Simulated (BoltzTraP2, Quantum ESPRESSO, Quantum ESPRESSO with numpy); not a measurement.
# Band extrema and thermoelectric coefficients of ZrSe2, part 2 of 2

Wanted: the gap, valleys, effective masses and constant-relaxation-time transport of ZrSe2.

Quantum ESPRESSO 7.5; DFT PBE, scalar-relativistic, plane waves, PseudoDojo norm-conserving pseudopotentials.

So far. Step 3 (Ground state): At this level the gap is 0.37 eV on the k-mesh of the self-consistent run, which can miss the band edges. Step 7 (Effective masses): The refined gap is 0.366 eV, 4 meV under the value on the ground-state mesh, which misses an extremum.

The database entry behind the starting cell differs from later determinations by our own check (c about 0.8 % long), so it need not match the best structure at ambient conditions.

## 8. Transport from the interpolated bands (continued)

The density of states has structure finer than the step of the table below, so its rows give means over 0.1 eV, whole bins alone (the curve runs from -1.5 to 1.86 eV). Peaks (eV: height): -1.40: 3.4, 1.26: 3.19, 1.68: 2.35.

Table of density of states by energy, zero at the valence-band maximum; means over each step:

energy (eV), density of states (states/eV/cell) and a bar:
```
     -1.4       3.24 ##############################
     -1.3       3.08 #############################
     -1.2       3.09 #############################
     -1.1       2.88 ###########################
     -1.0       2.37 ######################
     -0.9       1.79 #################
     -0.8       1.47 ##############
     -0.7       1.22 ###########
     -0.6       1.02 #########
     -0.5       0.88 ########
     -0.4       0.74 #######
     -0.3       0.62 ######
     -0.2       0.47 ####
     -0.1       0.28 ###
      0.0       0.10 #
      0.1       0.00 
      0.2       0.00 
      0.3       0.00 
      0.4       0.20 ##
      0.5       0.60 ######
      0.6       1.16 ###########
      0.7       1.32 ############
      0.8       1.46 #############
      0.9       1.63 ###############
      1.0       1.96 ##################
      1.1       2.71 #########################
      1.2       2.86 ##########################
      1.3       2.42 ######################
      1.4       1.75 ################
      1.5       1.66 ###############
      1.6       1.81 #################
      1.7       1.71 ################
      1.8       1.29 ############
```

The hot, lightly doped rows show conduction by both carriers. Its onset is set by the gap, which a semilocal level does not get right.

Settings: bands on 18×18×10 points, 1868 star functions (5 a point), sums on 99×99×50; no shift of the gap.

The thermal density-of-states mass of electrons, 1.7 mₑ, agrees with 1.5 mₑ from the curvature and the valley count.

## 9. BoltzTraP2

A public code on the same bands checks the own sums.

This step: DFT PBE, scalar-relativistic, plane waves, PseudoDojo norm-conserving pseudopotentials; rigid bands, constant relaxation time (BoltzTraP2 26.3.1).

Started as:

```
$ btp2 -vv -n 8 interpolate -m 5 -e -0.2 -E 0.2 x.save
$ btp2 -vv -n 8 integrate interpolation.bt2 200:900:200
```

Run time: 8.7 s. Hardware: 8 threads of AMD EPYC 7R43, shared host; peak memory 0.34 GiB.

Resolved: 1.6 or more steps of the interpolation mesh to the thermal or Fermi wavevector, and some 400 points in the thermal shell; interpolated between the rows of .condtens and .halltens to the stated doping; y agrees with x. Transport, by row, the first 40 of 48 rows:

```tsv
T (K)	doping (cm^-3, + holes)	mu - E_VBM (eV)	S x (uV/K)	S z (uV/K)	sigma/tau x (1/(Ω m s))	sigma/tau z (1/(Ω m s))	kappa_e/tau x (W/(m K s))	kappa_e/tau z (W/(m K s))	R_H xyz, B along z (cm³/C)	resolved by the mesh
200	-1.00e21	0.5443	-60.5	-17.2	5.83e19	1.01e19	2.89e14	4.71e13	-0.00273	no
200	-3.00e20	0.4556	-87.7	-62.7	1.96e19	5.22e18	8.12e13	2.16e13	-0.00969	no
200	-1.00e20	0.406	-129.1	-122.2	6.42e18	2.06e18	3.12e13	7.90e12	-0.0333	no
200	-3.00e19	0.3725	-212.5	-211.2	2.14e18	6.68e17	7.97e12	2.29e12	-0.101	no
200	-1.00e19	0.3497	-308.7	-302.6	7.09e17	2.25e17	2.39e12	7.47e11	-0.31	no
200	-1.00e18	0.308	-509.5	-499.8	6.95e16	2.24e16	2.25e11	7.36e10	-3.21	no
200	1.00e18	0.0661	558.4	568.8	1.12e16	1.02e17	5.08e10	1.09e11	9.04	no
200	1.00e19	0.0244	359.2	361.2	1.17e17	1.11e18	5.34e11	1.19e12	0.895	no
200	3.00e19	8.00e-4	262.9	246.4	3.87e17	3.93e18	1.77e12	4.40e12	0.294	no
200	1.00e20	-0.0356	162.5	84.7	1.62e18	1.60e19	7.85e12	2.78e13	0.0937	no
200	3.00e20	-0.1027	96.1	84.4	8.21e18	2.56e19	3.95e13	1.36e14	0.0434	no
200	1.00e21	-0.2348	40.6	40.6	4.67e19	5.92e19	2.05e14	2.44e14	0.0107	no
400	-1.00e21	0.5345	-96.8	-42.4	5.86e19	9.34e18	5.26e14	7.12e13	-0.00264	no
400	-3.00e20	0.4404	-153.8	-111.9	1.85e19	4.43e18	1.66e14	2.87e13	-0.00974	no
400	-1.00e20	0.3817	-226.4	-192.1	6.33e18	1.72e18	5.60e13	1.05e13	-0.0306	yes
400	-3.00e19	0.332	-320	-288.5	1.94e18	5.46e17	1.68e13	3.68e12	-0.103	yes
400	-1.00e19	0.2918	-411.1	-366.4	6.51e17	1.88e17	5.83e12	2.64e12	-0.308	yes
400	-1.00e18	0.217	-536.6	56.2	8.02e16	4.31e16	3.14e12	7.17e12	-2.27	no
400	1.00e18	0.1514	155	515.8	3.39e16	1.43e17	6.13e12	2.72e12	2.72	no
400	1.00e19	0.0761	437.1	359.2	1.93e17	1.19e18	2.88e12	5.51e12	1.3	no
400	3.00e19	0.0348	351.1	261.3	5.98e17	3.59e18	6.07e12	1.69e13	0.441	no
400	1.00e20	-0.0192	248.8	151.3	2.26e18	1.14e19	2.16e13	6.79e13	0.132	no
400	3.00e20	-0.0925	158.3	84.2	9.11e18	2.67e19	8.38e13	2.07e14	0.0433	no
400	1.00e21	-0.2295	78	40.4	4.48e19	5.57e19	3.83e14	5.07e14	0.011	no
600	-1.00e21	0.5206	-129.7	-67.5	5.76e19	8.31e18	7.05e14	8.20e13	-0.00261	yes
600	-3.00e20	0.4155	-206.2	-147.8	1.80e19	3.65e18	2.27e14	3.31e13	-0.00938	yes
600	-1.00e20	0.3436	-287.7	-221.4	6.13e18	1.40e18	8.11e13	2.24e13	-0.0289	yes
600	-3.00e19	0.2768	-374.4	-194.4	1.92e18	5.21e17	3.79e13	3.94e13	-0.0917	yes
600	-1.00e19	0.2263	-395.3	92.8	7.90e17	3.77e17	4.41e13	5.35e13	-0.187	yes
600	-1.00e18	0.1848	-257.6	321.9	4.47e17	5.26e17	6.65e13	4.04e13	-0.107	no
600	1.00e18	0.1727	-171.3	349.3	4.08e17	6.25e17	7.19e13	3.54e13	0.00857	no
600	1.00e19	0.1313	172.2	356.7	4.30e17	1.25e18	6.85e13	2.47e13	0.474	yes
600	3.00e19	0.0797	341.2	293.5	8.58e17	3.12e18	4.22e13	3.03e13	0.386	yes
600	1.00e20	0.0083	291.5	195.8	2.87e18	9.61e18	4.62e13	8.53e13	0.131	yes
600	3.00e20	-0.0768	201.3	114.7	1.02e19	2.43e19	1.32e14	2.50e14	0.0419	no
600	1.00e21	-0.2216	106.4	54.5	4.43e19	5.40e19	5.41e14	6.86e14	0.0109	yes
800	-1.00e21	0.5024	-156.1	-89	5.62e19	7.36e18	8.46e14	9.49e13	-0.00259	yes
800	-3.00e20	0.3832	-241.8	-158.1	1.76e19	3.10e18	2.89e14	7.10e13	-0.00901	yes
800	-1.00e20	0.2975	-314.1	-114.5	6.18e18	1.42e18	1.63e14	1.23e14	-0.0252	yes
800	-3.00e19	0.2257	-311.8	146.4	2.56e18	1.20e18	2.12e14	1.51e14	-0.0419	yes
```

Where its mesh resolves the carriers it lies within 1 µV/K of the own sums, in the mean over directions.

## 10. Results

| Item | Value |
| --- | --- |
| gap | 0.366 eV, indirect |
| valence-band maximum | k = (0, 0.06, 0) |
| conduction-band minimum | L |
| electron masses (mₑ) | 0.236, 0.676, 2.56 |
| electron valleys | 3 |
| hole masses (mₑ) | 0.192, 2.39, 36.1 |
| hole valleys | 6 |
| Seebeck coefficient at 300 K, n-type 1e19 cm⁻³ (x, y, z) | -368, -368, -347 µV/K |
| Seebeck coefficient at 300 K, p-type 1e19 cm⁻³ (x, y, z) | 410, 410, 325 µV/K |

What this shows: ZrSe2 has an indirect gap of 0.37 eV at this level, from k = (0, 0.06, 0) to L, with conductivity masses of 0.49 mₑ (from the curvature) for electrons and 0.53 mₑ for holes. The conduction valley is strongly anisotropic: its heaviest mass is 11 times its lightest. At 1e20 cm⁻³ and 300 K the power factor over τ is larger for electrons, by a factor of 1.3; equal relaxation times are assumed, which favours heavy bands. At low doping and high temperature, carriers excited across this gap cut the Seebeck coefficient and raise the Lorenz number. BoltzTraP2 and the finer own interpolation differ by 0 µV/K in the median over 9 shared points, 1 at most. Semilocal functionals usually give gaps that are too small, and light masses that are too light along with them. Spin–orbit coupling is left out, which can shift and split bands of the heavier elements. A valley off the symmetry points is so flat that its masses mean little at room temperature.

Calculation against experiment:

| quantity | measured | PBE PseudoDojo norm-conserving, Quantum ESPRESSO |
| --- | --- | --- |
| band gap (least gap) (eV) | 1.2 | 0.37 (-0.83 eV) |

Measured values from arxiv:2210.12074 (2022).

Verdict: The band gap is off by -0.83 eV: a clear miss. Local and semilocal functionals usually give gaps below the measured ones. Zero-point and thermal motion shift the measured gap.

[Launcher and loader lines and one remark on files are left out of these logs.]

[Logs are printed without paths, hosts, clocks, repeated set-up lines and the standing remarks that a program may print on its own settings, such as how far it seeks lower states.]

[Hosts, paths, dates, database ids (printed as entryN), source tags and the programs' standing remarks are cut or masked in the printed files.]
